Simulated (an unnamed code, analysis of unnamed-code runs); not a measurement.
# Charge state 0 of V_H (site 1) in BeH2 (Ibam), part 2 of 3

How does the lattice of BeH2 (Ibam) respond to V_H (site 1) at charge 0, and which states lie at the filling edge? The model is a cell of 72 host atoms with 1 H taken out.

unnamed code; plane-wave PAW DFT, PBEsol; relaxation and single points of a defect supercell.

So far: The starting structure; Relaxation, PBEsol.

## 3. Single point

Level of this step: plane-wave PAW DFT, PBEsol; single point of a neutral defect supercell on the structure relaxed with PBEsol (unnamed code).

This run also reports how far each state near the gap is spread, and the spin density at the nuclei.

The input, q0_M1.point/input.yaml:

```yaml
crystal:
  checkpoint: "../q0_M1.relax_smeared.run"
  host: checkpoint
basis:
  ecutwfc: 420
  xc_grid: 2
hamiltonian:
  xc: pbesol
kpoints:
  mp_grid: { grid: [1, 1, 1] }
magnetization:
  spin_polarized: true
  initial_magnetization: 1
  spin_locking: { lock_magnetization: hard }
scf:
  occupations: { method: fermi_dirac, width: 0.01 }
  max_iter: 100
output:
  forces: true
  eigenvalues: true
  charged_corrections:
    epsilon: [3.63, 3.74, 3.59]
    static_epsilon: [4.37, 5.16, 5.26]
    defect_position: [0.751455, 0.40254, 0.338096]
  eigenstates: { localisation: true }
  populations: true
  efg: {}
  band_densities: [{ bands: [v1, v1] }, { bands: [c1, c1] }]
  write_density: true
  write_potential: true
  volumetric_format: npy
  elf: true
checkpoint:
  read: "../q0_M1.relax_smeared.run"
  write: "../q0_M1.point.run"
  compress: false
  write_wavefunctions: false
  write_every: 100000
```

Command:

```bash
$ dft run input.yaml --threads 4 --pin off --max-ram 7536MiB --backend cpu --events-out ev --progress --plain --runs-dir out
```

Numbers of over 12 decimals in the logs are rounded to 6 here.

Output:

```text
[...]
crystal.checkpoint: the structure is that of <dir>, a `relax` run, at its step 5: its result, under pbesol at a charge of 0 e; 71 atoms read, 0 with a starting moment; crystal.structure_sha256 for this input is
[...]
Crystal: 71 atoms, lattice volume = 527.207 Å³
Basis set: ecut = 420 eV, 10305 PW (Γ), exchange–correlation on 160×120×144 points (8 copies of the dense FFT grid, shifted against one another)
Bands: 119, of which v1, the nominal top of the filled ones, is band 48 counted from 1 (47 counted from 0)
Symmetry: 1 space group operations
[...]
k-points: 1
[...]
Starting moments: Σ|m| = 1 μB on 71 of 71 sites; this step starts from the density that it was given
[...]
SCF iter   1: F=—  HF=-2903.613111 eV  |F-HF|=—  |Δ(HF+E_count)|=         —  Δρ=3.82e-7 (↑3.63e-7 ↓3.82e-7)  dr2=2.81e-9  dr2_m=1.86e-10  M=1.000 μB ∫|m|=1.072 μB  β_m=0.30  ethr=9.34e-12  ⟨swp⟩=4.0  Hψ=507  notcnv=0
[...]
SCF iter   2: F=-2903.613111 eV  HF=-2903.613111 eV  |F-HF|=1.90e-9  |Δ(HF+E_count)|=   1.33e-9  Δρ=2.92e-7 (↑2.77e-7 ↓2.92e-7)  dr2=1.60e-9  dr2_m=1.12e-10  M=1.000 μB ∫|m|=1.072 μB  ethr=2.96e-12  ⟨swp⟩=5.0  Hψ=616  notcnv=0
SCF 1 converged in 2 iterations: F = -2903.613111 eV  dr2 = 1.60e-9
[...]
SCF converged after 2 iterations
Magnetization: 1.0000 μB (48.0000 up, 47.0000 down)
Absolute magnetization: 1.0726 μB (∫|ρ↑−ρ↓|, with the PAW one-centre terms)
[...]
Per-site moments (μB) at R_I (Å): [(0.00132082, 0.590616), (0.000305722, 0.590924), (0.000179102, 0.589823), [... 68 left out ...]
Free energy (F): -2903.613111 eV
[...]
Internal energy: -2903.613111 eV  (E = F + TS)
E sigma→0 (E₀):  -2903.613111 eV
Fermi energy:    2.014928 (↑ 2.633907, ↓ 0.851299) eV
[...]
--- Forces (eV/Å), atoms counted from 1 ---
  atom   1  Be    -0.00070736    -0.00226189     0.00160804
  atom   2  Be    -0.00159730     0.00060015     0.00045833
  [... 1 atom left out ...]
  atom   4  Be     0.00105031    -0.00154382    -0.00096295
  [... 7 atoms left out ...]
  atom  12  Be    -0.00191655    -0.00059387    -0.00234212
  [... 19 atoms left out ...]
  atom  32  H     -0.00170642     0.00042789     0.00200647
  [... 6 atoms left out ...]
  atom  39  H      0.00155392     0.00131784    -0.00213279
  [... 6 atoms left out ...]
  atom  46  H     -0.00087789     0.00029666    -0.00004907
  [... 1 atom left out ...]
  atom  48  H      0.00013934    -0.00087665    -0.00019420
  [... 3 atoms left out ...]
  atom  52  H      0.00056762    -0.00078047     0.00078041
  [... 7 atoms left out ...]
  atom  60  H      0.00056453     0.00167136     0.00068122
  [... 7 atoms left out ...]
  atom  68  H     -0.00203126    -0.00111641     0.00218109
  [... 1 atom left out ...]
  atom  70  H     -0.00033202    -0.00039076     0.00012830
  [... 1 atom left out ...]
  max |Σ_I F_I| component: 4.07e-6 eV/Å
--- PAW observables at the nuclei: V_zz in 10²¹ V/m², potentials from the cell's mean, atoms counted from 1 ---
  [... 6 lines on atoms farther from the defect left out ...]
  atom   4  Be V_zz =    +0.311771   η = 0.2585   by run symmetry: allowed
            electrostatic potential = -235.977186 V   contact ρ = 235.841519 e/Å³   contact ρ_s (e/Å³): all electrons +0.363481, valence +0.436798
  [... 14 lines on atoms farther from the defect left out ...]
  atom  12  Be V_zz =    +0.344726   η = 0.2734   by run symmetry: allowed
[...]
atom  32  H  V_zz =    +1.123504   η = 0.5807   by run symmetry: allowed
[...]
atom  39  H  V_zz =    +1.136107   η = 0.6084   by run symmetry: allowed
[...]
atom  46  H  V_zz =    +1.268367   η = 0.4615   by run symmetry: allowed
[...]
atom  48  H  V_zz =    +1.262131   η = 0.4734   by run symmetry: allowed
[...]
atom  52  H  V_zz =    +1.350415   η = 0.4277   by run symmetry: allowed
[...]
atom  60  H  V_zz =    +1.085808   η = 0.6520   by run symmetry: allowed
[...]
atom  68  H  V_zz =    +1.231581   η = 0.5188   by run symmetry: allowed
[...]
atom  70  H  V_zz =    +1.178008   η = 0.5274   by run symmetry: allowed
[...]
--- Band table (eV) ---
[...]
--- Löwdin populations: 71 sites ---
  site symbol       q [e]    m [muB]
     0     Be      0.5831     0.0032
     1     Be      0.5803    -0.0003
  [... 1 atom left out ...]
     3     Be      0.7286     0.1950
  [... 7 atoms left out ...]
    11     Be      0.7087     0.1984
  [... 19 atoms left out ...]
    31      H      1.5749    -0.0037
  [... 6 atoms left out ...]
    38      H      1.5797     0.0153
  [... 6 atoms left out ...]
    45      H      1.5897    -0.0001
  [... 1 atom left out ...]
    47      H      1.5934     0.0081
  [... 3 atoms left out ...]
    51      H      1.5938     0.0050
  [... 7 atoms left out ...]
    59      H      1.5854     0.0503
  [... 7 atoms left out ...]
    67      H      1.5876     0.0123
  [... 1 atom left out ...]
    69      H      1.5839     0.0010
  [... 1 atom left out ...]
  spilling = 0.066897 (of n_electrons = 95.000000)
--- Band densities, each state counted as filled ---
  window                                       electrons  max residual (eV)  cut levels
  bands: [v1, v1]                    1.000000 + 1.000000             3.0e-5           0
  bands: [c1, c1]                    1.000000 + 1.000000             6.7e-6           0
```

Elapsed: 9.8 s, on 4 threads of Intel Xeon Platinum 8375C at 2.90GHz (Ice Lake), shared host; peak memory 0.86 GiB.

States next to the filling edge at the first k-point, on the run's own zero (eigenstates.tsv). The participation number counts the atoms that a state is spread over, of 71; bands count from 0.

```csv
spin,band,energy (eV),occupation,participation,largest share on,share
down,41,-1.614,1.00,25.2,H48,0.10
down,42,-1.599,1.00,37.3,H66,0.06
down,43,-1.499,1.00,22.8,H34,0.08
down,44,-1.460,1.00,31.3,H67,0.05
down,45,-1.413,1.00,33.2,H53,0.05
down,46,-1.054,1.00,59.6,H70,0.03
down,47,2.756,0.00,8.6,Be12,0.23
down,48,4.029,0.00,63.6,H49,0.02
down,49,4.452,0.00,61.8,H32,0.03
down,50,4.787,0.00,57.0,H56,0.03
down,51,5.014,0.00,61.5,H62,0.03
up,42,-1.616,1.00,36.7,H66,0.06
up,43,-1.507,1.00,21.7,H34,0.09
up,44,-1.472,1.00,30.2,H67,0.06
up,45,-1.431,1.00,33.4,H45,0.05
up,46,-1.073,1.00,58.4,H70,0.03
up,47,1.274,1.00,6.4,Be12,0.27
up,48,3.994,0.00,63.8,H46,0.02
up,49,4.406,0.00,64.7,H32,0.02
up,50,4.757,0.00,57.5,H51,0.03
up,51,4.963,0.00,65.0,Be12,0.03
up,52,5.069,0.00,56.5,H55,0.03
```

Under PBEsol at the zone centre alone, the highest filled state is spin up, spread over 6 of 71 atoms, and the lowest empty one, 1.48 eV above it, is spin down, spread over 9 of 71 atoms.

Valence electrons by atom (Löwdin), nearest atoms first, with the excess over far atoms of the same element, which can also hold differences between inequivalent host sites (the log counts sites from 0):

```csv
atom,distance from the centre (Å),electrons,excess
Be12,1.44,0.709,0.136
Be4,1.49,0.729,0.156
H32,2.09,1.575,-0.013
H52,2.12,1.594,0.006
H68,2.33,1.588,0.000
H39,2.34,1.580,-0.008
H48,2.40,1.593,0.006
H46,2.47,1.590,0.002
```

The largest moments in the atoms' spheres: Be4 0.04, Be12 0.04, H60 0.01, H43 0.00, Be17 0.00, H35 0.00 μB.

Contact couplings A = (2/3) μ0 ge μB gN μN ρs / (2S h), for each element's most abundant magnetic isotope:

```csv
atom,isotope,distance from the centre (Å),contact spin density (e/Å³),A (MHz)
H60,1H,2.59,0.0615,40.7
Be12,9Be,1.44,0.420,-39.1
Be4,9Be,1.49,0.363,-33.8
H43,1H,4.26,0.0230,15.3
H32,1H,2.09,-0.0225,-14.9
H52,1H,2.12,-0.0169,-11.2
H35,1H,3.34,0.0163,10.8
H70,1H,2.52,0.0146,9.7
H66,1H,4.24,0.0145,9.6
H64,1H,4.17,0.0133,8.8
```

Spin density in the bc plane at fractional x = 0.751, through the centre, with atoms of Be and H within 0.45 Å of it.

Ten even steps from '_' (-0.01 e/Å³) to '@' (0.14 e/Å³), each cell a mean:
```
________________________________________________
__________....__________________________________
__________....__________________________________
________________________________________________
________________________________________________
________________________________________________
________________________________________________
________________________________________________
________________________________________________
________________________________________________
______....______________________________________
____......______________________________________
____....::..__........__________________________
____....::....--==--....________________________
____........==####++--::..______________________
__________::**@@@@##++--....____________________
__________::++%%@@@@**==::..____________________
__________..--++##%%##++::..____________________
__________....--==++++--::..____________________
____..______....::::::....______________________
________________________________________________
________________________________________________
________________________________________________
________________________________________________
```
Columns run along b (8.5 Å), rows up along c (9.6 Å). Atoms in or near the plane, at fractional coordinates: Be at (0.22, 0.38), Be at (0.28, 0.11), H at (0.59, 0.16), H at (0.10, 0.16), H at (0.27, 0.97), H at (0.79, 0.97), H at (0.24, 0.52), H at (0.71, 0.53), H at (0.91, 0.35).

Electrostatic potential energy in the bc plane at fractional x = 0.751, through the centre, with atoms of Be and H within 0.45 Å of it. With pseudopotentials it is smooth inside the atoms' cores, unlike the true potential.

Ten even steps from '_' (-26 eV) to '@' (6 eV), each cell a mean:
```
@@@@@@@@%%++--##@@@@@@@@@@@@@@@@%%**--##@@@@@@@@
@@@@@@%%%%==..**@@@@@@@@@@@@@@@@@@##::**@@@@@@@@
@@@@%%%%######%%@@@@@@@@@@@@@@@@@@@@%%@@@@@@@@@@
%%##%%%%%%##%%@@@@@@@@@@@@@@@@@@@@@@@@@@@@@@@@%%
##**##%%%%%%@@@@@@@@%%@@@@%%@@@@@@@@@@@@@@@@@@%%
######%%@@@@@@@@@@%%####%%@@@@@@@@@@@@@@@@@@@@%%
%%%%%%@@@@@@@@@@%%%%****##%%@@@@@@@@@@@@@@@@@@@@
@@@@@@@@@@@@%%%%%%%%####%%%%@@@@@@@@@@@@@@@@@@@@
@@@@@@@@@@%%%%##%%%%%%%%%%@@@@@@@@@@@@@@@@@@@@@@
@@@@@@@@@@%%**####%%@@@@@@@@@@@@%%****@@@@@@@@@@
@@@@@@@@@@**..++%%@@@@@@@@@@@@@@##::::%%@@@@@@@@
@@@@@@@@%%##==**%%@@@@@@@@@@@@@@%%**++##%%@@@@@@
@@@@@@%%++--==##%%@@@@@@@@@@@@@@%%##****##%%@@@@
@@@@@@##::____--##@@@@@@@@@@@@@@@@%%##**##%%@@@@
@@@@%%##--____::##@@@@@@@@@@@@@@@@%%%%####++**%%
%%%%%%%%**----++%%@@@@@@@@@@@@@@@@@@@@@@##....##
######%%%%%%##%%%%@@@@@@@@@@@@@@@@@@@@@@@@**++##
######%%@@@@@@@@@@%%%%%%%%@@@@@@@@@@@@@@@@@@@@%%
%%##**%%@@%%%%@@%%%%####%%####@@@@@@@@@@@@@@@@@@
@@==__--####**##%%%%######--__++%%@@@@@@@@@@@@@@
@@##::==**..__--##%%%%%%%%**::++%%%%@@@@@@@@@@@@
@@@@%%%%++______==%%@@@@@@@@%%##****##%%@@@@@@@@
@@@@@@@@##::__..++%%@@@@@@@@@@##++++**%%@@@@@@@@
@@@@@@@@%%##++**##@@@@@@@@@@@@%%##**##%%@@@@@@@@
```
Columns run along b (8.5 Å; values clipped at the 3rd and 97th percentile), rows up along c (9.6 Å). Atoms in or near the plane, at fractional coordinates: Be at (0.22, 0.38), Be at (0.28, 0.11), H at (0.59, 0.16), H at (0.10, 0.16), H at (0.27, 0.97), H at (0.79, 0.97), H at (0.24, 0.52), H at (0.71, 0.53), H at (0.91, 0.35).

ELF in the bc plane at fractional x = 0.751, through the centre, with atoms of Be and H within 0.45 Å of it. It is the smooth field of the valence electrons, not physical close to the nuclei.

Values in units of 1e-1, 13 rows by 16 columns, each cell a mean:
```
 0.9  1.5  5.9  9.8  9.9  8.1  1.5  0.2  0.2  0.4  3.6  9.4 10.0  8.8  2.5  0.5
 6.7  7.4  4.8  6.1  7.8  5.4  0.9  1.6  5.1  4.5  1.2  3.9  7.2  5.4  1.1  2.0
 7.9  9.5  7.5  2.2  1.4  1.6  2.3  3.3  7.2  8.8  3.8  0.3  0.3  0.5  1.5  3.2
 4.3  4.4  3.2  1.3  1.2  4.5  8.4  7.7  4.4  3.4  1.3  0.2  0.1  1.7  7.1  7.0
 3.8  0.8  1.3  4.1  4.5  4.4  8.0  8.7  4.7  0.9  2.6  5.4  3.6  1.0  4.8  7.4
 0.3  0.4  4.3  9.6  9.9  8.0  3.2  2.3  1.1  1.1  7.5  9.9  9.8  5.0  0.7  0.6
 0.3  1.1  2.6  6.5  9.1  8.9  4.0  0.4  0.2  0.7  4.3  8.0  8.4  4.7  1.7  0.7
 2.0  3.5  4.3  1.1  1.5  5.5  5.4  1.9  0.2  0.5  1.4  2.1  2.5  6.2  8.5  6.9
 4.4  2.5  4.3  2.8  4.0  8.6  9.3  6.4  1.5  0.3  0.5  0.7  2.0  8.8 10.0  9.8
 4.3  5.8  4.8  2.4  3.8  7.3  7.9  6.1  6.1  5.8  2.9  0.4  0.3  3.0  6.3  5.8
 8.3 10.0  9.7  5.4  2.1  4.4  3.9  3.7  9.1 10.0  9.4  3.5  0.6  0.5  0.4  1.3
 4.8  8.7  8.5  3.3  0.5  3.7  4.5  2.2  6.2  9.3  8.4  3.4  1.8  1.7  0.7  0.3
 0.2  1.3  4.0  6.3  5.2  2.9  2.1  0.8  0.8  2.3  3.2  6.1  7.0  4.2  1.1  0.2
```
Columns run along b (8.5 Å), rows up along c (9.6 Å). Atoms in or near the plane, at fractional coordinates: Be at (0.22, 0.38), Be at (0.28, 0.11), H at (0.59, 0.16), H at (0.10, 0.16), H at (0.27, 0.97), H at (0.79, 0.97), H at (0.24, 0.52), H at (0.71, 0.53), H at (0.91, 0.35).

(Continued in part 3 of 3.)

[Logs are printed without paths, hosts, clocks, repeated set-up lines and the standing remarks that a program may print on its own settings, such as how far it seeks lower states.]

[Hosts, paths, dates, database ids (printed as entryN), source tags and the programs' standing remarks are cut or masked in the printed files.]

[A defect's name tells the site on which it was built; relaxed atoms can leave that site.]

[For some hosts the program warned that the k-mesh of the response run may be too coarse for force constants and the static dielectric constant; such warnings are not shown here.]
